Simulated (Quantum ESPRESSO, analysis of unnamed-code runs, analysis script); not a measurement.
Some values are withheld and marked by numbers in brackets.

**AlN (P6_3mc):Al_N, transition levels from a 72-atom cell (Quantum ESPRESSO)**

The cell holds 72 atoms: 37 Al and 35 N. Cell: a = 9.345 Å, b = 9.345 Å, c = 9.978 Å, α = 90.0°, β = 90.0°, γ = 120.0°. It derives from AlN (space group P6_3mc). Nearest the centre at fractional (0.556, 0.444, 0.440): Al35 at 0.70 Å, Al26 at 1.99 Å, Al58 at 2.00 Å, Al34 at 2.29 Å, Al33 at 2.85 Å, N36 at 2.89 Å, N27 at 3.08 Å, N64 at 3.09 Å. The cell carries charge +1.

* method: Quantum ESPRESSO plane-wave DFT, PBEsol, GBRV 1.5 PBEsol potentials; relaxation of all atoms of a defect supercell at fixed charge in a uniform background (and 2 further levels or steps)
* program: Quantum ESPRESSO 7.5 and analysis script
* settings of one run: k points one point (1/4, 1/4, 1/4), cutoff 544.228 eV, 147 bands, potential files Al: al_pbesol_v1.uspp.F.UPF, N: n_pbesol_v1.2.uspp.F.UPF, valence Al: 3.0, N: 5.0 e, potential kinds Al: us, N: us, pp set GBRV 1.5 PBEsol, ecut scale 0.9, twin task dl-7e24a5340f72dcba, cell from relaxed with Quantum ESPRESSO at this level in an earlier run
* cost: 5 runs, 39 min in all on 4 MPI ranks of Arm Neoverse V2, shared host (the runs of this entry)
* notes: The cell carries charge +1 in a uniform background. The program’s warnings: negative rho. Limits: one k-point off the zone centre stands for the whole zone; PBEsol makes the gap too small and tends to spread out bound carriers.
* gap of the host: [1]
* level (plus 2/plus 1): 2.32 eV above the valence top
* level (plus 1/0): 2.73 eV above the valence top
* level (0/minus 1): 3.09 eV above the valence top
* level (minus 1/minus 2): 3.82 eV above the valence top
* formation energy at charge plus 2, Fermi level at the valence top, the exchanged atoms from their elements: 6.55 eV
* formation energy at charge plus 1, Fermi level at the valence top, the exchanged atoms from their elements: 8.88 eV
* formation energy at charge 0, Fermi level at the valence top, the exchanged atoms from their elements: 11.61 eV
* formation energy at charge minus 1, Fermi level at the valence top, the exchanged atoms from their elements: 14.70 eV
* formation energy at charge minus 2, Fermi level at the valence top, the exchanged atoms from their elements: 18.52 eV

**Question.** What are the withheld values?

[1] gap of the host (AlN): 4.08 eV. With Quantum ESPRESSO, Al_N has (+2/+1) at 2.32, (+1/0) at 2.73, (0/−1) at 3.09 and (−1/−2) at 3.82 eV above the valence top, in a gap of 4.08 eV (charges −2 to +2 were run).

[Hosts, paths, dates, database ids (printed as entryN), source tags and the programs' standing remarks are cut or masked in the printed files.]
